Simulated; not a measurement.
# GaN (P6_3mc):Ca_Ga, thermodynamic levels from a 72-atom cell

Wanted: the transition levels of a substitutional impurity in GaN (P6_3mc), from a cell of 72 host atoms with 1 Ga taken out and 1 Ca put in.

Program: an electronic-structure code. Level of theory: place-levels on r2SCAN runs: charge-transition levels and formation energies with image-charge correction and potential alignment at the atomic sites; PAW set soft_1. Results are calculated unless marked as measured.

**What experiment says.**

For GaN, wurtzite (bulk w-GaN, literature, 300 K), “Vacancy defect in bulk and at (10overline10) surface of GaN: A combined first-principles theoretical and experimental analysis” (2017, arxiv:1710.05670) quotes earlier work: band gap (direct gap at Gamma) 3.4 eV [Rounded room-temperature literature value quoted in passing in the theory part].

## Step 1: Set-up

The cell holds 72 atoms: 35 Ga, 36 N and 1 Ca. Cell: a = 9.550 Å, b = 9.550 Å, c = 10.368 Å, α = 90.0°, β = 90.0°, γ = 120.0°. It derives from GaN (space group P6_3mc). Nearest the centre at fractional (0.444, 0.556, 0.500): Ca34 at 0.00 Å, N11 at 1.95 Å, N43 at 1.95 Å, N35 at 1.95 Å, N40 at 1.95 Å, Ga9 at 3.18 Å, Ga13 at 3.18 Å, Ga41 at 3.18 Å.

As a file:

```xyz
72
Lattice="9.5498 0.0000 0.0000 -4.7749 8.2704 0.0000 0.0000 0.0000 10.3677" Properties=species:S:1:pos:R:3 pbc="T T T"
Ga    1.5916    0.9189    2.5873
Ga    0.0000    1.8379    5.1792
N     1.5916    0.9189    4.5405
N     0.0000    1.8379    1.9486
Ga    1.5916    0.9189    7.7711
Ga    0.0000    1.8379   10.3630
N     1.5916    0.9189    9.7243
N     0.0000    1.8379    7.1324
Ga    0.0000    3.6757    2.5873
Ga   -1.5916    4.5947    5.1792
N     0.0000    3.6757    4.5405
N    -1.5916    4.5947    1.9486
Ga    0.0000    3.6757    7.7711
Ga   -1.5916    4.5947   10.3630
N     0.0000    3.6757    9.7243
N    -1.5916    4.5947    7.1324
Ga   -1.5916    6.4325    2.5873
Ga   -3.1833    7.3515    5.1792
N    -1.5916    6.4325    4.5405
N    -3.1833    7.3515    1.9486
Ga   -1.5916    6.4325    7.7711
Ga   -3.1833    7.3515   10.3630
N    -1.5916    6.4325    9.7243
N    -3.1833    7.3515    7.1324
Ga    4.7749    0.9189    2.5873
Ga    3.1833    1.8379    5.1792
N     4.7749    0.9189    4.5405
N     3.1833    1.8379    1.9486
Ga    4.7749    0.9189    7.7711
Ga    3.1833    1.8379   10.3630
N     4.7749    0.9189    9.7243
N     3.1833    1.8379    7.1324
Ga    3.1833    3.6757    2.5873
Ca    1.5916    4.5947    5.1792
N     3.1833    3.6757    4.5405
N     1.5916    4.5947    1.9486
Ga    3.1833    3.6757    7.7711
Ga    1.5916    4.5947   10.3630
N     3.1833    3.6757    9.7243
N     1.5916    4.5947    7.1324
Ga    1.5916    6.4325    2.5873
Ga    0.0000    7.3515    5.1792
N     1.5916    6.4325    4.5405
N     0.0000    7.3515    1.9486
Ga    1.5916    6.4325    7.7711
Ga    0.0000    7.3515   10.3630
N     1.5916    6.4325    9.7243
N     0.0000    7.3515    7.1324
Ga    7.9582    0.9189    2.5873
Ga    6.3665    1.8379    5.1792
N     7.9582    0.9189    4.5405
N     6.3665    1.8379    1.9486
Ga    7.9582    0.9189    7.7711
Ga    6.3665    1.8379   10.3630
N     7.9582    0.9189    9.7243
N     6.3665    1.8379    7.1324
Ga    6.3665    3.6757    2.5873
Ga    4.7749    4.5947    5.1792
N     6.3665    3.6757    4.5405
N     4.7749    4.5947    1.9486
Ga    6.3665    3.6757    7.7711
Ga    4.7749    4.5947   10.3630
N     6.3665    3.6757    9.7243
N     4.7749    4.5947    7.1324
Ga    4.7749    6.4325    2.5873
Ga    3.1833    7.3515    5.1792
N     4.7749    6.4325    4.5405
N     3.1833    7.3515    1.9486
Ga    4.7749    6.4325    7.7711
Ga    3.1833    7.3515   10.3630
N     4.7749    6.4325    9.7243
N     3.1833    7.3515    7.1324
```

The host's dielectric constants go in as inputs: (5.83, 5.83, 6.02) for the electrons alone, (10.10, 10.10, 11.19) with the ions, computed on the host (DFPT, PBEsol, on the r2SCAN cell), and a cell off the functional's own equilibrium shifts the ionic part.

The cell's shortest repeat is 9.5 Å.

## Step 2: What was run first

A transition level is the Fermi level at which two charge states cost the same, so each charge needs its own total energy, at its own relaxed structure.

Random displacements of about 0.05 Å break the site symmetry at the start, so that the relaxation can reach a distorted minimum if there is one. Forces are taken at one point at (¼, ¼, ¼). The cell holds 1 electron more than the neutral one, with a uniform background that keeps it neutral on the whole.

The sampling was tested on the host first: at the k-points planned (1x1x1 shifted 0.25 0.25 0.25) its energy lies -0.023 eV an atom from the dense-mesh value, a large miss, so this sampling is coarse for the host.

One state's input; the others differ in charge, spin, start and seed, and in occupations where the table says so.

The input, qm1.relax/input.yaml:

```yaml
crystal:
  lattice:
    - [9.54981763, 0.0, 0.0]
    - [-4.77490882, 8.27038467, 0.0]
    - [0.0, 0.0, 10.36766323]
  atoms:
    - { symbol: Ga, position: [0.22222222, 0.11111111, 0.24955312] }
    - { symbol: Ga, position: [0.11111111, 0.22222222, 0.49955312] }
    - { symbol: "N", position: [0.22222222, 0.11111111, 0.43794688] }
    - { symbol: "N", position: [0.11111111, 0.22222222, 0.18794688] }
    - { symbol: Ga, position: [0.22222222, 0.11111111, 0.74955312] }
    - { symbol: Ga, position: [0.11111111, 0.22222222, 0.99955312] }
    - { symbol: "N", position: [0.22222222, 0.11111111, 0.93794688] }
    - { symbol: "N", position: [0.11111111, 0.22222222, 0.68794688] }
    - { symbol: Ga, position: [0.22222222, 0.44444444, 0.24955312] }
    - { symbol: Ga, position: [0.11111111, 0.55555556, 0.49955312] }
    - { symbol: "N", position: [0.22222222, 0.44444444, 0.43794688] }
    - { symbol: "N", position: [0.11111111, 0.55555556, 0.18794688] }
    - { symbol: Ga, position: [0.22222222, 0.44444444, 0.74955312] }
    - { symbol: Ga, position: [0.11111111, 0.55555556, 0.99955312] }
    - { symbol: "N", position: [0.22222222, 0.44444444, 0.93794688] }
    - { symbol: "N", position: [0.11111111, 0.55555556, 0.68794688] }
    - { symbol: Ga, position: [0.22222222, 0.77777778, 0.24955312] }
    - { symbol: Ga, position: [0.11111111, 0.88888889, 0.49955312] }
    - { symbol: "N", position: [0.22222222, 0.77777778, 0.43794688] }
    - { symbol: "N", position: [0.11111111, 0.88888889, 0.18794688] }
    - { symbol: Ga, position: [0.22222222, 0.77777778, 0.74955312] }
    - { symbol: Ga, position: [0.11111111, 0.88888889, 0.99955312] }
    - { symbol: "N", position: [0.22222222, 0.77777778, 0.93794688] }
    - { symbol: "N", position: [0.11111111, 0.88888889, 0.68794688] }
    - { symbol: Ga, position: [0.55555556, 0.11111111, 0.24955312] }
    - { symbol: Ga, position: [0.44444444, 0.22222222, 0.49955312] }
    - { symbol: "N", position: [0.55555556, 0.11111111, 0.43794688] }
    - { symbol: "N", position: [0.44444444, 0.22222222, 0.18794688] }
    - { symbol: Ga, position: [0.55555556, 0.11111111, 0.74955312] }
    - { symbol: Ga, position: [0.44444444, 0.22222222, 0.99955312] }
    - { symbol: "N", position: [0.55555556, 0.11111111, 0.93794688] }
    - { symbol: "N", position: [0.44444444, 0.22222222, 0.68794688] }
    - { symbol: Ga, position: [0.55555556, 0.44444444, 0.24955312] }
    - { symbol: Ca, position: [0.44444444, 0.55555556, 0.49955312] }
    - { symbol: "N", position: [0.55555556, 0.44444444, 0.43794688] }
    - { symbol: "N", position: [0.44444444, 0.55555556, 0.18794688] }
    - { symbol: Ga, position: [0.55555556, 0.44444444, 0.74955312] }
    - { symbol: Ga, position: [0.44444444, 0.55555556, 0.99955312] }
    - { symbol: "N", position: [0.55555556, 0.44444444, 0.93794688] }
    - { symbol: "N", position: [0.44444444, 0.55555556, 0.68794688] }
    - { symbol: Ga, position: [0.55555556, 0.77777778, 0.24955312] }
    - { symbol: Ga, position: [0.44444444, 0.88888889, 0.49955312] }
    - { symbol: "N", position: [0.55555556, 0.77777778, 0.43794688] }
    - { symbol: "N", position: [0.44444444, 0.88888889, 0.18794688] }
    - { symbol: Ga, position: [0.55555556, 0.77777778, 0.74955312] }
    - { symbol: Ga, position: [0.44444444, 0.88888889, 0.99955312] }
    - { symbol: "N", position: [0.55555556, 0.77777778, 0.93794688] }
    - { symbol: "N", position: [0.44444444, 0.88888889, 0.68794688] }
    - { symbol: Ga, position: [0.88888889, 0.11111111, 0.24955312] }
    - { symbol: Ga, position: [0.77777778, 0.22222222, 0.49955312] }
    - { symbol: "N", position: [0.88888889, 0.11111111, 0.43794688] }
    - { symbol: "N", position: [0.77777778, 0.22222222, 0.18794688] }
    - { symbol: Ga, position: [0.88888889, 0.11111111, 0.74955312] }
    - { symbol: Ga, position: [0.77777778, 0.22222222, 0.99955312] }
    - { symbol: "N", position: [0.88888889, 0.11111111, 0.93794688] }
    - { symbol: "N", position: [0.77777778, 0.22222222, 0.68794688] }
    - { symbol: Ga, position: [0.88888889, 0.44444444, 0.24955312] }
    - { symbol: Ga, position: [0.77777778, 0.55555556, 0.49955312] }
    - { symbol: "N", position: [0.88888889, 0.44444444, 0.43794688] }
    - { symbol: "N", position: [0.77777778, 0.55555556, 0.18794688] }
    - { symbol: Ga, position: [0.88888889, 0.44444444, 0.74955312] }
    - { symbol: Ga, position: [0.77777778, 0.55555556, 0.99955312] }
    - { symbol: "N", position: [0.88888889, 0.44444444, 0.93794688] }
    - { symbol: "N", position: [0.77777778, 0.55555556, 0.68794688] }
    - { symbol: Ga, position: [0.88888889, 0.77777778, 0.24955312] }
    - { symbol: Ga, position: [0.77777778, 0.88888889, 0.49955312] }
    - { symbol: "N", position: [0.88888889, 0.77777778, 0.43794688] }
    - { symbol: "N", position: [0.77777778, 0.88888889, 0.18794688] }
    - { symbol: Ga, position: [0.88888889, 0.77777778, 0.74955312] }
    - { symbol: Ga, position: [0.77777778, 0.88888889, 0.99955312] }
    - { symbol: "N", position: [0.88888889, 0.77777778, 0.93794688] }
    - { symbol: "N", position: [0.77777778, 0.88888889, 0.68794688] }
  host:
    repeats: [3, 3, 2]
    atoms:
      - { symbol: Ga, position: [0.66666667, 0.33333333, 0.49910624] }
      - { symbol: Ga, position: [0.33333333, 0.66666667, 0.99910624] }
      - { symbol: "N", position: [0.66666667, 0.33333333, 0.87589376] }
      - { symbol: "N", position: [0.33333333, 0.66666667, 0.37589376] }
total_charge: -1
basis:
  ecutwfc: 500
  xc_grid: 2
hamiltonian:
  xc: r2scan
  pseudopotentials: { kind: paw, paw: { folder: soft_1 } }
kpoints:
  mp_grid: { grid: [1, 1, 1], shift: [0.25, 0.25, 0.25] }
scf:
  occupations: { method: fixed }
  max_iter: 60
output:
  forces: true
  charged_corrections:
    epsilon: [5.83, 5.83, 6.02]
    static_epsilon: [10.1, 10.1, 11.19]
    defect_position: [0.444444, 0.555556, 0.499553]
relax:
  f_tol: 0.02
  max_steps: 80
  random_displacement: { amplitude: 0.05, seed: 5597 }
checkpoint:
  write: "../qm1.relax.run"
  compress: false
  write_wavefunctions: true
  write_every: 100000
```

Command:

```
> dft run input.yaml --threads 4 --pin off --max-ram 15073MiB --backend cpu --events-out ev --progress --plain --runs-dir out
```

Defect states can disperse in a cell of this size, so the energy is taken again at a 2×2×2 shifted mesh, on the relaxed structure.

The run of this state that the levels use, under r2SCAN:

The input, qm1.point/input.yaml:

```yaml
crystal:
  checkpoint: "../qm1.relax.run"
  host: checkpoint
total_charge: -1
basis:
  ecutwfc: 500
  xc_grid: 2
hamiltonian:
  xc: r2scan
  pseudopotentials: { kind: paw, paw: { folder: soft_1 } }
kpoints:
  mp_grid: { grid: [2, 2, 2], shift: [0.5, 0.5, 0.5] }
scf:
  occupations: { method: fermi_dirac, width: 0.01 }
  max_iter: 60
output:
  forces: true
  eigenvalues: true
  charged_corrections:
    epsilon: [5.83, 5.83, 6.02]
    static_epsilon: [10.1, 10.1, 11.19]
    defect_position: [0.444444, 0.555556, 0.499553]
  eigenstates: { localisation: true }
  populations: true
  band_densities: [{ bands: [v1, v1] }, { bands: [c1, c1] }]
  write_density: true
  write_potential: true
  volumetric_format: npy
checkpoint:
  read: "../qm1.relax.run"
  write: "../qm1.point.run"
  compress: false
  write_wavefunctions: false
  write_every: 100000
```

Relaxations under r2SCAN at one point at (¼, ¼, ¼); times on 4 threads of Arm Neoverse V2, shared host:

```tsv
charge	moment (μB)	occupations	outcome	steps	largest displacement against the far atoms (Å)	time
−1	0	fixed	converged	5	0.26	2.5 min
0	1	fixed	converged	8	0.35	12 min
+1	0	fixed	not converged	-	-	1.8 min
+1	0	fermi-dirac	converged	6	0.33	4.4 min
+1	2	fixed	converged	8	0.31	11 min
```

Single points under r2SCAN at a 2×2×2 shifted mesh; times on 4 threads of Arm Neoverse V2, shared host:

```tsv
charge	moment (μB)	occupations	outcome	time
−1	0	fermi-dirac	converged	2.8 min
0	1	fermi-dirac	converged	8.5 min
+1	0	fermi-dirac	converged	4 min
+1	2	fermi-dirac	converged	8.1 min
```

Distances (Å) from Ca34 to the nearest atoms after relaxation with r2SCAN:

```tsv
charge	moment (μB)	1.	2.	3.	4.	5.	6.
−1	0	N 2.19	N 2.20	N 2.20	N 2.22	Ga 3.19	Ga 3.19
0	1	N 2.21	N 2.21	N 2.21	N 2.24	N 3.07	Ga 3.15
+1	0	N 2.21	N 2.22	N 2.22	N 2.25	N 3.04	Ga 3.15
+1	2	N 2.22	N 2.23	N 2.23	N 2.24	N 3.10	Ga 3.20
```

[end of part 1 of 2]

[Logs are printed without paths, hosts, clocks, repeated set-up lines and the standing remarks that a program may print on its own settings, such as how far it seeks lower states.]

[Hosts, paths, dates, database ids (printed as entryN), source tags and the programs' standing remarks are cut or masked in the printed files.]

[Where a table of states has a column of steps, it counts the stored structures, which are thinned; the runs took as many ionic steps or more.]

[A defect's name tells the site on which it was built; relaxed atoms can leave that site.]

[For some hosts the program warned that the k-mesh of the response run may be too coarse for force constants and the static dielectric constant; such warnings are not shown here.]
